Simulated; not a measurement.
## Angle-resolved view of the (100) face of CsCl-type HfOs (slab Hf2Os3)

Aim: the bands that angle-resolved photoemission would see on the (100) face of CsCl-type HfOs (slab Hf2Os3), and the vacuum level. Spin–orbit coupling is left out of the bands unless a step names it.

Program: an electronic-structure code. Level of theory: DFT, LDA, plane-wave PAW, default files, scalar-relativistic, in the first sound run; inputs show where later runs differ. Results are calculated unless marked as measured.

## Step 1: Set-up

It takes space group Pm-3m (No. 221, cubic). Conventional cell: a = 3.239 Å, b = 3.239 Å, c = 3.239 Å, α = 90.00°, β = 90.00°, γ = 90.00°. Nearest to Os lie 8 Hf at 2.81 Å. Hf has 8 Os at 2.81 Å nearest. Farther neighbours are not listed.

## Step 2: The crystal that the slab is cut from

The crystal itself, as given and without relaxation, is the reference for what the surface changes.

Input file input.yaml:

```yaml
crystal:
  lattice:
    - [3.239, 0.0, 0.0]
    - [0.0, 3.239, 0.0]
    - [0.0, 0.0, 3.239]
  atoms:
    - { symbol: Os, position: [0.5, 0.5, 0.5] }
    - { symbol: Hf, position: [0.0, 0.0, 0.0] }
kpoints:
  mp_grid: { grid: [12, 12, 12] }
scf:
  occupations: { method: fermi_dirac, width: 0.05 }
  n_extra_bands: 12
hamiltonian:
  xc: lda
  pseudopotentials: { kind: paw }
output:
  forces: true
  stress: true
  efg: { contact_densities: true }
  dos:
    projected: true
    de: 0.05
    e_range: [-30, 12]
    nscf_kmesh: { grid: [18, 18, 18] }
```

Command:

```
dft run input.yaml --threads 4 --pin off --max-ram 8192MiB --backend cpu --events-out ev --progress --plain --runs-dir out
```

The runs that follow: relaxation; bands by layer; with PBEsol. Settings of the main run: cutoff 420 eV, 12×12×1 k-mesh, Fermi-Dirac occupations, smearing width 0.05 eV, photon energies (21.2, 40.8, 400, 1486.7, 5950) eV, gaussian fwhm 0.1 eV, lorentzian fwhm at zero 0.05 eV, lorentzian slope 0.05 eV per eV, sample temperature 300 K, light linear, analyser angle 30 deg from the beam (unpolarised) or the polarisation (linear), emission gaussian fwhm 0.5 eV, emission angle 30 deg from the normal, DOS method Gaussian, spectral half width 0.08 eV, supercell matrix ([1, 0, 0], [0, 1, 0], [0, 0, 1]), primitive lattice ([3.239, 0.0, 0.0], [0.0, 3.239, 0.0], [0.0, 0.0, 22.478]) Å, paw.

Before running: what should come out for the work function and states held at the top?

The Fermi level of the (100) face of CsCl-type HfOs (slab Hf2Os3) lies 4.55 eV below the vacuum. 10 levels of weight over 0.3 between −3.0 and 2.7 eV at the labelled points keep to the outer layers (over 36 % in the top region, under 6 % in the middle), as surface states do (in so thin a slab a quantum-well level with a node in the middle can look the same); of these the nearest to the zero is at -0.15 eV (Γ). At 21.2 eV the valence spectrum has its highest listed peaks within 9.35 eV at 0.7 eV (Os 5d), 1.8 eV (Os 5d), 2.3 eV (Os 5d) and 3.8 eV (Os 5d).

* work function: 4.55 eV
* states held at the top: -0.15 eV at Γ (48 % on each face); -0.18 eV at Γ (47 % on each face); -0.46 eV at Γ (49 % on each face); -0.62 eV at Γ (49 % on each face)
* Os 5d centre of the filled part above −10 eV, from the plotted curve, layer 1: -1.88 eV
* Os 5d centre of the filled part above −10 eV, from the plotted curve, layer 3: -2.61 eV

At 1486.7 eV the valence spectrum has its highest listed peak within 13 eV at 10.8 eV (Hf 4f). The shell named is the one with most of the intensity, cross sections included, not always the one with most states there. With PBEsol, the work function moves from 4.55 to 4.29 eV. Semilocal functionals put filled localised shells such as Hf 4f too near the top of the filled states. Small or evenly spaced maxima in the DOS and spectra can be ripples of the k-mesh or the slab's few quantum-well levels. Spin–orbit coupling is left out, which matters for the heavy atoms here. The slab's own atoms span 5.8 Å, so bulk bands appear as a few quantum-well levels, and states of the two faces can mix.

Measured cost of this study's runs, whether or not they are used above (cutoff 420 eV), all on 4 threads of AMD EPYC 7B13 (Zen 3), shared host:

| run | level | formula | atoms | k-mesh | dense mesh | wall time |
| --- | --- | --- | --- | --- | --- | --- |
| SCF, fields at the nuclei and DOS | LDA | HfOs | 2 | 12×12×12 | 18×18×18 | 4 s |
| relaxation of atoms | LDA | Hf2Os3 | 5 | 10×10×1 | – | 15 s |
| SCF, states at listed k-points, fields at the nuclei and DOS | LDA | Hf2Os3 | 5 | 12×12×1 | – | 12 s |
| SCF and states at listed k-points | PBEsol | Hf2Os3 | 5 | 12×12×1 | – | 11 s |

[Logs are printed without paths, hosts, clocks, repeated set-up lines and the standing remarks that a program may print on its own settings, such as how far it seeks lower states.]

[Hosts, paths, dates, database ids (printed as entryN), source tags and the programs' standing remarks are cut or masked in the printed files.]

[Maps of the electrostatic potential energy from the program leave out the sawtooth potential of an applied field or a dipole correction, so their vacuum need not be flat; work functions include it.]
